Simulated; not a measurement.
## Charge state −1 of V_O (site 2) in AlPO4 (P3_121)

Aim: the structure, spin and electronic states of V_O (site 2) in AlPO4 (P3_121) with charge −1. The model is a cell of 72 host atoms with 1 O taken out.

Method: plane-wave PAW DFT, PBEsol; relaxation and single points of a defect supercell at fixed charge in a uniform background.

### 1. Set-up

The cell holds 71 atoms: 12 Al, 12 P and 47 O. Its edges and angles: a = 9.958 Å, b = 9.958 Å, c = 11.022 Å, α = 90.0°, β = 90.0°, γ = 120.0°. It derives from AlPO4 (space group P3_121). Nearest the centre at fractional (0.708, 0.646, 0.398): P60 at 1.54 Å, Al55 at 1.74 Å, O71 at 2.50 Å, O62 at 2.50 Å, O64 at 2.53 Å, O44 at 2.81 Å, O65 at 2.85 Å, O52 at 2.88 Å. The cell carries charge −1.

Coordinates:

```xyz
71
Lattice="9.9577 0.0000 0.0000 -4.9788 8.6236 0.0000 0.0000 0.0000 11.0222" Properties=species:S:1:pos:R:3 pbc="T T T"
Al    2.3260    0.0000    3.6741
Al   -1.1630    2.0144    7.3481
Al    1.3264    2.2975    0.0000
P     2.3267    0.0000    9.1851
P    -1.1634    2.0150    1.8370
P     1.3261    2.2968    5.5111
O     0.2493    1.7871    1.2808
O     0.8171    3.6341    4.9548
O    -1.0664    3.2024    8.6289
O     2.7387    2.5247    6.0673
O     3.3066    0.6777    2.3933
O     1.4230    1.1094    9.7414
O     1.3434    1.2550    4.3815
O     3.2202    0.5360    8.0555
O     2.9046    2.5208    0.7074
O    -1.1460    3.0568    2.9666
O     0.7308    3.7758   10.3148
O     0.4151    1.7910    6.6407
Al   -0.1634    4.3118    3.6741
Al   -3.6524    6.3262    7.3481
Al   -1.1630    6.6093    0.0000
P    -0.1627    4.3118    9.1851
P    -3.6528    6.3268    1.8370
P    -1.1634    6.6086    5.5111
O    -2.2402    6.0989    1.2808
O    -1.6723    7.9459    4.9548
O    -3.5558    7.5142    8.6289
O     0.2493    6.8365    6.0673
O     0.8171    4.9895    2.3933
O    -1.0664    5.4212    9.7414
O    -1.1460    5.5668    4.3815
O     0.7308    4.8478    8.0555
O     0.4151    6.8326    0.7074
O    -3.6354    7.3686    2.9666
O    -1.7586    8.0877   10.3148
O    -2.0743    6.1028    6.6407
Al    7.3048    0.0000    3.6741
Al    3.8159    2.0144    7.3481
Al    6.3053    2.2975    0.0000
P     7.3056    0.0000    9.1851
P     3.8155    2.0150    1.8370
P     6.3049    2.2968    5.5111
O     5.2281    1.7871    1.2808
O     5.7960    3.6341    4.9548
O     3.9124    3.2024    8.6289
O     7.7175    2.5247    6.0673
O     8.2854    0.6777    2.3933
O     6.4019    1.1094    9.7414
O     6.3223    1.2550    4.3815
O     8.1991    0.5360    8.0555
O     7.8834    2.5208    0.7074
O     3.8329    3.0568    2.9666
O     5.7097    3.7758   10.3148
O     5.3940    1.7910    6.6407
Al    4.8154    4.3118    3.6741
Al    1.3264    6.3262    7.3481
Al    3.8159    6.6093    0.0000
P     4.8161    4.3118    9.1851
P     1.3261    6.3268    1.8370
P     3.8155    6.6086    5.5111
O     2.7387    6.0989    1.2808
O     3.3066    7.9459    4.9548
O     1.4230    7.5142    8.6289
O     5.2281    6.8365    6.0673
O     5.7960    4.9895    2.3933
O     3.9124    5.4212    9.7414
O     5.7097    4.8478    8.0555
O     5.3940    6.8326    0.7074
O     1.3434    7.3686    2.9666
O     3.2202    8.0877   10.3148
O     2.9046    6.1028    6.6407
```

Known beforehand: the electronic dielectric constant, (2.41, 2.41, 2.45), and the static one, 4.71, from a response run on this crystal (DFPT, PBEsol) at that run's own cell.

The cell's shortest repeat is 10.0 Å.

Spin is on, and the cell's moment is fixed at 1 μB.

### 2. Geometry, PBEsol

Each atom starts 0.05 Å or so off its site in a random direction. Forces are taken at one point at (¼, ¼, ¼). The cell holds 1 electron more than the neutral one, with a uniform background that keeps it neutral on the whole. The electron count is odd, so at least one spin is unpaired; this run locks the moment at 1 μB.

The input, qm1_M1.relax/input.yaml:

```yaml
crystal:
  lattice:
    - [4.9788425, 3.0e-08, 0.0]
    - [-2.48942127, 4.31180407, 0.0]
    - [0.0, 0.0, 11.02217119]
  atoms:
    - { symbol: Al, position: [0.46717172, 0.0, 0.33333333] }
    - { symbol: Al, position: [0.0, 0.46717172, 0.66666667] }
    - { symbol: Al, position: [0.53282828, 0.53282828, 0.0] }
    - { symbol: P, position: [0.46732054, 0.0, 0.83333333] }
    - { symbol: P, position: [0.0, 0.46732054, 0.16666667] }
    - { symbol: P, position: [0.53267946, 0.53267946, 0.5] }
    - { symbol: O, position: [0.25729462, 0.41445917, 0.11620082] }
    - { symbol: O, position: [0.58554083, 0.84283545, 0.44953416] }
    - { symbol: O, position: [0.15716455, 0.74270538, 0.78286749] }
    - { symbol: O, position: [0.84283545, 0.58554083, 0.55046584] }
    - { symbol: O, position: [0.74270538, 0.15716455, 0.21713251] }
    - { symbol: O, position: [0.41445917, 0.25729462, 0.88379918] }
    - { symbol: O, position: [0.41536402, 0.29106463, 0.3975139] }
    - { symbol: O, position: [0.70893537, 0.12429939, 0.73084723] }
    - { symbol: O, position: [0.87570061, 0.58463598, 0.06418056] }
    - { symbol: O, position: [0.12429939, 0.70893537, 0.26915277] }
    - { symbol: O, position: [0.58463598, 0.87570061, 0.93581944] }
    - { symbol: O, position: [0.29106463, 0.41536402, 0.6024861] }
  supercell: [2, 2, 1]
  defects: [{ vacancy: 66 }]
total_charge: -1
basis:
  ecutwfc: 420
  xc_grid: 2
hamiltonian:
  xc: pbesol
kpoints:
  mp_grid: { grid: [1, 1, 1], shift: [0.25, 0.25, 0.25] }
magnetization:
  spin_polarized: true
  initial_magnetization: 1
  spin_locking: { lock_magnetization: hard }
scf:
  occupations: { method: fixed }
  max_iter: 60
output:
  forces: true
  charged_corrections: { epsilon: [2.41, 2.41, 2.45], static_epsilon: 4.71 }
relax:
  f_tol: 0.02
  max_steps: 80
  random_displacement: { amplitude: 0.05, seed: 1636 }
checkpoint:
  write: "../qm1_M1.relax.run"
  compress: false
  write_wavefunctions: true
  write_every: 100000
```

The run is started by

```console
$ dft run input.yaml --threads 4 --pin off --max-ram 7536MiB --backend cpu --events-out ev --progress --plain --runs-dir out
```

Numbers of over 12 decimals in the logs are rounded to 6 here.

Output:

```text
[... repeated set-up lines and file paths are left out, and long positions are rounded to six places ...]
Engine: dft, x86_64-unknown-linux-gnu
Pseudopotentials: kind: paw
Pseudopotential: Al, paw, valence charge 3, recommended cutoff 420 eV (normal), Al.paw
Pseudopotential: P, paw, valence charge 5, recommended cutoff 420 eV (normal), P.paw
Pseudopotential: O, paw, valence charge 6, recommended cutoff 420 eV (normal), O.paw
Functional definition: PBEsol
  exchange = pbesol_x
  correlation = pbesol_c
Crystal: 71 atoms, lattice volume = 946.487 Å³
Basis set: ecut = 420 eV, 18493 PW (Γ), exchange–correlation on 144×144×150 points (8 copies of the dense FFT grid, shifted against one another)
Bands: 261, of which v1, the nominal top of the filled ones, is band 190 counted from 1 (189 counted from 0)
Symmetry: 1 space group operations
k-points: 1
Non-local potential: Al, projectors of the file, l = 0: 2, l = 1: 2, l = 2: 1
Non-local potential: P, projectors of the file, l = 0: 2, l = 1: 2, l = 2: 2
Non-local potential: O, projectors of the file, l = 0: 2, l = 1: 2, l = 2: 1
PAW form: soft (Blöchl's): semilocal exchange-correlation on the pseudo side does not see the compensation charge
PAW frozen core: Al, regenerated for the run's functional, and the local potential with it (the file was generated under x = pbe(κ = 0.804, μ = 0.219515), c = pbe(β = 0.066725))
PAW frozen core: P, regenerated for the run's functional, and the local potential with it (the file was generated under x = pbe(κ = 0.804, μ = 0.219515), c = pbe(β = 0.066725))
PAW frozen core: O, regenerated for the run's functional, and the local potential with it (the file was generated under x = pbe(κ = 0.804, μ = 0.219515), c = pbe(β = 0.066725))
PAW one-centre angular grid: Al, 110 points (default); XC on 64 Gauss nodes
PAW one-centre angular grid: P, 110 points (default); XC on 64 Gauss nodes
PAW one-centre angular grid: O, 110 points (default); XC on 64 Gauss nodes
Initial density: superposition of atomic densities (chi_scale 0.1, normalization cell, long waves kept (reshape's long-wave potential 0.18 eV rms))
Starting moments: Σ|m| = 1 μB on 71 of 71 sites
Initial wavefunctions: pseudopotential atomic-orbital guess
Functional: x = pbesol(κ = 0.804, μ = 0.123457), c = pbesol(β = 0.046)
SCF iter   1: F=—  HF=-41623.556372 eV  |F-HF|=—  |Δ(HF+E_count)|=         —  Δρ=5.70e-2 (↑5.63e-2 ↓5.70e-2)  dr2=1.11e2  dr2_m=8.46e-2  M=1.000 μB ∫|m|=1.013 μB  β_m=0.30  ethr=3.10e-3  ⟨swp⟩=5.0  Hψ=1826  notcnv=0  defer=134
preconditioner: auto → Resta (q_TF=auto, 2.342 Å⁻¹)  ε∞=3.1  [insulator: Δε(μ)=0.889 eV  Ē_g=13.909 eV  n_scr=212 (ndim 8)  ℏωp=20.4 eV  f_vac=0.015  ε∞_Penn≈3.1]
spin=Collinear: Resta preconditioning applied to the charge; magnetization (m = ρ↑ − ρ↓) channel mixes plain (no charge-response kernel on spin).
SCF iter   2: F=—  HF=-41597.367009 eV  |F-HF|=—  |Δ(HF+E_count)|=    2.62e1  Δρ=2.74e-2 (↑2.70e-2 ↓2.74e-2)  dr2=2.54e1  dr2_m=3.57e-2  M=1.000 μB ∫|m|=1.010 μB  β_m=0.42  ethr=3.10e-3  ⟨swp⟩=3.0  Hψ=936  notcnv=0  defer=137
SCF iter   3: F=—  HF=-41591.333370 eV  |F-HF|=—  |Δ(HF+E_count)|=    6.03e0  Δρ=1.18e-2 (↑1.16e-2 ↓1.18e-2)  dr2=2.44e0  dr2_m=1.21e-3  M=1.000 μB ∫|m|=1.032 μB  β_m=0.66  ethr=3.10e-3  ⟨swp⟩=3.0  Hψ=817  notcnv=0  defer=137
SCF iter   4: F=—  HF=-41591.209429 eV  |F-HF|=—  |Δ(HF+E_count)|=   1.24e-1  Δρ=1.77e-3 (↑1.77e-3 ↓1.40e-3)  dr2=1.30e-1  dr2_m=1.76e-3  M=1.000 μB ∫|m|=1.038 μB  β_m=0.63  ethr=6.44e-4  ⟨swp⟩=2.5  Hψ=663  notcnv=0  defer=139
SCF iter   5: F=—  HF=-41591.235584 eV  |F-HF|=—  |Δ(HF+E_count)|=   2.62e-2  Δρ=6.30e-4 (↑6.30e-4 ↓5.97e-4)  dr2=1.26e-2  dr2_m=6.72e-5  M=1.000 μB ∫|m|=1.034 μB  β_m=0.81  ethr=3.43e-5  ⟨swp⟩=4.0  Hψ=668  notcnv=0  defer=139
SCF iter   6: F=—  HF=-41591.255197 eV  |F-HF|=—  |Δ(HF+E_count)|=   1.96e-2  Δρ=4.61e-4 (↑4.61e-4 ↓4.20e-4)  dr2=6.05e-3  dr2_m=1.61e-5  M=1.000 μB ∫|m|=1.033 μB  β_m=0.73  ethr=3.33e-6  ⟨swp⟩=3.0  Hψ=908  notcnv=0  defer=139
SCF iter   7: F=—  HF=-41591.255053 eV  |F-HF|=—  |Δ(HF+E_count)|=   1.45e-4  Δρ=8.54e-5 (↑8.54e-5 ↓8.47e-5)  dr2=2.55e-4  dr2_m=3.60e-6  M=1.000 μB ∫|m|=1.033 μB  β_m=0.81  ethr=1.60e-6  ⟨swp⟩=3.0  Hψ=760  notcnv=0  defer=139
SCF iter   8: F=—  HF=-41591.255295 eV  |F-HF|=—  |Δ(HF+E_count)|=   2.42e-4  Δρ=3.18e-5 (↑3.18e-5 ↓2.86e-5)  dr2=3.26e-5  dr2_m=3.36e-7  M=1.000 μB ∫|m|=1.033 μB  β_m=0.89  ethr=6.72e-8  ⟨swp⟩=3.0  Hψ=756  notcnv=0  defer=139
SCF iter   9: F=—  HF=-41591.255343 eV  |F-HF|=—  |Δ(HF+E_count)|=   4.78e-5  Δρ=2.30e-5 (↑2.30e-5 ↓2.24e-5)  dr2=1.43e-5  dr2_m=3.36e-8  M=1.000 μB ∫|m|=1.033 μB  β_m=0.74  ethr=2.64e-9  ⟨swp⟩=6.0  Hψ=1556  notcnv=0
SCF iter  10: F=-41591.255342 eV  HF=-41591.255342 eV  |F-HF|=7.04e-7  |Δ(HF+E_count)|=   9.06e-7  Δρ=4.07e-6 (↑3.97e-6 ↓4.07e-6)  dr2=5.23e-7  dr2_m=5.15e-9  M=1.000 μB ∫|m|=1.033 μB  ethr=2.64e-9  ⟨swp⟩=4.0  Hψ=1417  notcnv=0
SCF 1 converged in 10 iterations: F = -41591.255342 eV  dr2 = 5.23e-7
  greatest PAW one-centre occupation: 0.877 electrons in one spin orbital (limit 2), on the O atom at site 51 (counted from 0), in its partial waves of l = 0
relax step   1: F+E_penalty+E_count = -41591.25534238 eV  Δ(F+E_penalty+E_count) = +0.000e0 eV  max|allowed force component| = 6.661e0 eV/Å  Δτ_max = 0.0000 Å  (10 SCF iters, dr2 threshold 1.00e-5 eV, accepted)
[... the SCF cycles and remarks between the steps are left out from here to the last step ...]
relax step   2: F+E_penalty+E_count = -41593.29439103 eV  Δ(F+E_penalty+E_count) = -2.039e0 eV  max|allowed force component| = 3.472e0 eV/Å  Δτ_max = 0.1711 Å  (7 SCF iters, dr2 threshold 1.00e-4 eV, accepted)
relax step   3: F+E_penalty+E_count = -41594.76330126 eV  Δ(F+E_penalty+E_count) = -1.469e0 eV  max|allowed force component| = 9.749e-1 eV/Å  Δτ_max = 0.2000 Å  (7 SCF iters, dr2 threshold 1.00e-4 eV, accepted)
relax step   4: F+E_penalty+E_count = -41594.92567175 eV  Δ(F+E_penalty+E_count) = -1.624e-1 eV  max|allowed force component| = 4.497e-1 eV/Å  Δτ_max = 0.1996 Å  (6 SCF iters, dr2 threshold 7.49e-5 eV, accepted)
relax step   5: F+E_penalty+E_count = -41595.00384308 eV  Δ(F+E_penalty+E_count) = -7.817e-2 eV  max|allowed force component| = 2.867e-1 eV/Å  Δτ_max = 0.0761 Å  (6 SCF iters, dr2 threshold 1.59e-5 eV, accepted)
relax step   6: F+E_penalty+E_count = -41595.02722579 eV  Δ(F+E_penalty+E_count) = -2.338e-2 eV  max|allowed force component| = 2.520e-1 eV/Å  Δτ_max = 0.0367 Å  (5 SCF iters, dr2 threshold 1.75e-5 eV, accepted)
relax step   7: F+E_penalty+E_count = -41595.06518001 eV  Δ(F+E_penalty+E_count) = -3.795e-2 eV  max|allowed force component| = 1.802e-1 eV/Å  Δτ_max = 0.1098 Å  (7 SCF iters, dr2 threshold 2.58e-5 eV, accepted)
relax step   8: F+E_penalty+E_count = -41595.03215425 eV  Δ(F+E_penalty+E_count) = +3.303e-2 eV  max|allowed force component| = 3.753e-1 eV/Å  Δτ_max = 0.2000 Å  (7 SCF iters, dr2 threshold 1.66e-5 eV, rejected (line search))
relax step   9: F+E_penalty+E_count = -41595.08252917 eV  Δ(F+E_penalty+E_count) = -1.735e-2 eV  max|allowed force component| = 1.119e-1 eV/Å  Δτ_max = 0.0976 Å  (9 SCF iters, accepted)
relax step  10: F+E_penalty+E_count = -41595.07936531 eV  Δ(F+E_penalty+E_count) = +3.164e-3 eV  max|allowed force component| = 1.303e-1 eV/Å  Δτ_max = 0.0594 Å  (7 SCF iters, dr2 threshold 4.83e-6 eV, rejected (line search))
relax step  11: F+E_penalty+E_count = -41595.08542801 eV  Δ(F+E_penalty+E_count) = -2.899e-3 eV  max|allowed force component| = 9.519e-2 eV/Å  Δτ_max = 0.0216 Å  (8 SCF iters, accepted)
relax step  12: F+E_penalty+E_count = -41595.08614990 eV  Δ(F+E_penalty+E_count) = -7.219e-4 eV  max|allowed force component| = 3.462e-2 eV/Å  Δτ_max = 0.0104 Å  (5 SCF iters, dr2 threshold 3.49e-6 eV, accepted)
relax step  13: F+E_penalty+E_count = -41595.08614859 eV  Δ(F+E_penalty+E_count) = +1.307e-6 eV  max|allowed force component| = 4.305e-2 eV/Å  Δτ_max = 0.0094 Å  (7 SCF iters, rejected (line search))
relax step  14: F+E_penalty+E_count = -41595.08615069 eV  Δ(F+E_penalty+E_count) = -7.911e-7 eV  max|allowed force component| = 3.456e-2 eV/Å  Δτ_max = 0.0000 Å  (7 SCF iters, accepted)
relax step  15: F+E_penalty+E_count = -41595.08612521 eV  Δ(F+E_penalty+E_count) = +2.548e-5 eV  max|allowed force component| = 4.379e-2 eV/Å  Δτ_max = 0.0095 Å  (7 SCF iters, rejected (line search))
SCF iter   1: F=—  HF=-41595.087753 eV  |F-HF|=—  |Δ(HF+E_count)|=         —  Δρ=1.70e-4 (↑1.68e-4 ↓1.70e-4)  dr2=5.81e-4  dr2_m=5.42e-6  M=1.000 μB ∫|m|=1.048 μB  β_m=0.30  ethr=1.51e-6  ⟨swp⟩=5.5  Hψ=1043  notcnv=0  defer=139
SCF iter   2: F=—  HF=-41595.087683 eV  |F-HF|=—  |Δ(HF+E_count)|=   6.95e-5  Δρ=1.23e-4 (↑1.21e-4 ↓1.23e-4)  dr2=3.09e-4  dr2_m=2.94e-6  M=1.000 μB ∫|m|=1.048 μB  β_m=0.65  ethr=1.53e-7  ⟨swp⟩=2.0  Hψ=540  notcnv=0  defer=139
SCF iter   3: F=—  HF=-41595.087609 eV  |F-HF|=—  |Δ(HF+E_count)|=   7.43e-5  Δρ=2.19e-5 (↑2.19e-5 ↓2.19e-5)  dr2=1.22e-5  dr2_m=4.44e-8  M=1.000 μB ∫|m|=1.048 μB  β_m=0.58  ethr=8.15e-8  ⟨swp⟩=2.5  Hψ=717  notcnv=0  defer=139
SCF iter   4: F=—  HF=-41595.086397 eV  |F-HF|=—  |Δ(HF+E_count)|=   1.21e-3  Δρ=8.24e-6 (↑8.21e-6 ↓8.24e-6)  dr2=1.73e-6  dr2_m=2.19e-8  M=1.000 μB ∫|m|=1.048 μB  β_m=0.79  ethr=3.21e-9  ⟨swp⟩=3.0  Hψ=752  notcnv=0  defer=139
SCF iter   5: F=—  HF=-41595.086398 eV  |F-HF|=—  |Δ(HF+E_count)|=   3.50e-7  Δρ=3.35e-6 (↑3.33e-6 ↓3.35e-6)  dr2=3.32e-7  dr2_m=4.78e-10  M=1.000 μB ∫|m|=1.048 μB  β_m=0.71  ethr=4.56e-10  ⟨swp⟩=3.0  Hψ=756  notcnv=0  defer=139
SCF iter   6: F=-41595.086398 eV  HF=-41595.086398 eV  |F-HF|=2.34e-9  |Δ(HF+E_count)|=   6.53e-8  Δρ=1.15e-6 (↑1.15e-6 ↓1.14e-6)  dr2=3.93e-8  dr2_m=9.90e-11  M=1.000 μB ∫|m|=1.048 μB  ethr=2.64e-11  ⟨swp⟩=5.5  Hψ=1469  notcnv=0
SCF 16 converged in 6 iterations: F = -41595.086398 eV  dr2 = 3.93e-8
relax step  16: F+E_penalty+E_count = -41595.08639770 eV  Δ(F+E_penalty+E_count) = -2.470e-4 eV  max|allowed force component| = 5.483e-3 eV/Å  Δτ_max = 0.0046 Å  (6 SCF iters, accepted)
NSCF: frozen V_eff on 1 k-points
the band table was solved once a step of the walk had ended and its energy, with any forces and stress, was formed, with the checks that follow a solve (2802 applications of the Hamiltonian). They found nothing against the state; [...]
SCF converged after 6 iterations
Stability checked in part: among states of this total moment the steps that led to this state did not find it unstable. No probe was made; neither looks for a lower state of another moment (fixed_total_moment; see scf.lower_state_search)
Magnetization: 1.0000 μB (190.0000 up, 189.0000 down)
Absolute magnetization: 1.0515 μB (∫|ρ↑−ρ↓|, with the PAW one-centre terms)
Spin contamination: 0.0024 ħ² per cell (⟨S²⟩ above its minimum at these occupations)
Per-site moments (μB) at R_I (Å): [(7.008067848610476e-5, 0.715766), (0.000150123, 0.716756), (5.332171649773997e-5, 0.717168), [... 68 left out ...]
Free energy (F): -41595.086398 eV
Harris-Foulkes:  -41595.086398 eV  (|F-HF|=2.34e-9)
Internal energy: -41595.086398 eV  (E = F + TS)
E sigma→0 (E₀):  -41595.086398 eV
Fermi energy:    6.955129 (↑ 6.955129, ↓ 3.183510) eV
--- Per-component energies (eV) ---
  E_band       = -1855.273763
  E_kinetic    = 9599.609796
  E_local      = -24685.346749  (includes V_loc(G=0)·N_el)
  E_nonlocal   = 2766.213189
  E_hartree    = 8922.935677
  E_xc         = -4665.975436
  E_vxc        = -5518.477705  (∫ρ·V_xc dr)
  E_paw        = -19308.759493  (= ΣΔE_a)
  E_vpaw       = -1863.259890  (= ΣTr[D̂ρ^β])
  E_aug_tail   = 0.118760  (compensation charges beyond the density's cutoff)
  E_ewald      = -14226.323494
  E_core_change = 2.441353  (= ΣΔE_core)
  E_smearing   = -0.000000  (= −TS)
  E_closure    = -0.000000  (closes the sum)
  E_deformation_potential = -11.166250  (in the stress; not in F)
  Σ components = -41595.086398   (vs F -41595.086398, Δ=0.00e0)
--- Forces (eV/Å), atoms counted from 1 ---
  atom   1  Al    -0.00076082     0.00012460    -0.00206666
  atom   2  Al     0.00044089    -0.00112089    -0.00005298
  [... 41 atoms left out ...]
  atom  44  O     -0.00160707     0.00140172    -0.00327915
  [... 7 atoms left out ...]
  atom  52  O     -0.00208062     0.00004005     0.00548280
  [... 2 atoms left out ...]
  atom  55  Al    -0.00203351     0.00080137     0.00018549
  [... 4 atoms left out ...]
  atom  60  P      0.00318141    -0.00327280    -0.00389705
  atom  61  O      0.00043078    -0.00009552    -0.00045990
  atom  62  O      0.00017193     0.00023476     0.00150233
  [... 1 atom left out ...]
  atom  64  O     -0.00355741     0.00280308     0.00093930
  atom  65  O     -0.00159704    -0.00286808     0.00262547
  [... 3 atoms left out ...]
  atom  69  O      0.00024088     0.00147952     0.00089827
  [... 1 atom left out ...]
  atom  71  O      0.00033157     0.00161559     0.00041526
  max |Σ_I F_I| component: 3.22e-5 eV/Å
--- Charged-cell corrections in eV (Makov–Payne, q = -1.000 e, ε = 4.710) ---
  F (periodic)     = -41595.086398  (uncorrected; the corrections below are reported, never added to it)
  E_corr1          = +0.440740  (monopole, q²α_M/2εL)
  F Makov-Payne    = -41594.645657  (F + E_corr1; no measured alignment; for a localised charge, not one spread in a band: unchecked)
  no potential alignment in this run, which stands beside a crystal: run the host's input off dft write-host-input, and read the two finished runs by dft place-levels (neither reads a slab, a wire or a sheet, whose cell leaves a vacuum)
--- Band table (eV) ---
  k-point 0 ↑: bands = ["-18.2641", "-18.2132", "-18.1944", "-18.1743", [... 253 left out ...] "13.2355", "13.2859", "13.3479", "13.4069"]
  k-point 0 ↓: bands = ["-18.2626", "-18.2124", "-18.1932", "-18.1722", [... 253 left out ...] "13.2587", "13.3356", "13.3786", "13.4202"]
--- Relaxed structure (16 steps of the walk, 12 accepted, 0 SCFs on fresh bases) ---
  F+E_penalty+E_count = -41595.08639770 eV   max|allowed force component| = 5.483e-3 eV/Å
  atoms:
    - { symbol: Al, position: [0.235507, -0.001284, 0.333120] }
    - { symbol: Al, position: [0.002575, 0.242765, 0.663400] }
    [... 41 atoms left out ...]
    - { symbol: O, position: [0.778215, 0.420287, 0.449231] }
    [... 7 atoms left out ...]
    - { symbol: O, position: [0.566554, 0.328864, 0.273383] }
    [... 2 atoms left out ...]
    - { symbol: Al, position: [0.703213, 0.512941, 0.345281] }
    [... 4 atoms left out ...]
    - { symbol: P, position: [0.781207, 0.746694, 0.491265] }
    - { symbol: O, position: [0.622202, 0.711166, 0.110872] }
    - { symbol: O, position: [0.791192, 0.897028, 0.433791] }
    [... 1 atom left out ...]
    - { symbol: O, position: [0.933924, 0.821722, 0.572971] }
    - { symbol: O, position: [0.854908, 0.583607, 0.227660] }
    [... 3 atoms left out ...]
    - { symbol: O, position: [0.559309, 0.857939, 0.267946] }
    [... 1 atom left out ...]
    - { symbol: O, position: [0.643680, 0.688452, 0.587843] }
```

It took 4 min on 4 threads of Intel Xeon Platinum 8259CL at 2.50GHz (Skylake/Cascade Lake), shared host; peak memory 2.8 GiB.

[end of part 1 of 2]

[Logs are printed without paths, hosts, clocks, repeated set-up lines and the standing remarks that a program may print on its own settings, such as how far it seeks lower states.]

[Hosts, paths, dates, database ids (printed as entryN), source tags and the programs' standing remarks are cut or masked in the printed files.]

[A defect's name tells the site on which it was built; relaxed atoms can leave that site.]

[For some hosts the program warned that the k-mesh of the response run may be too coarse for force constants and the static dielectric constant; such warnings are not shown here.]
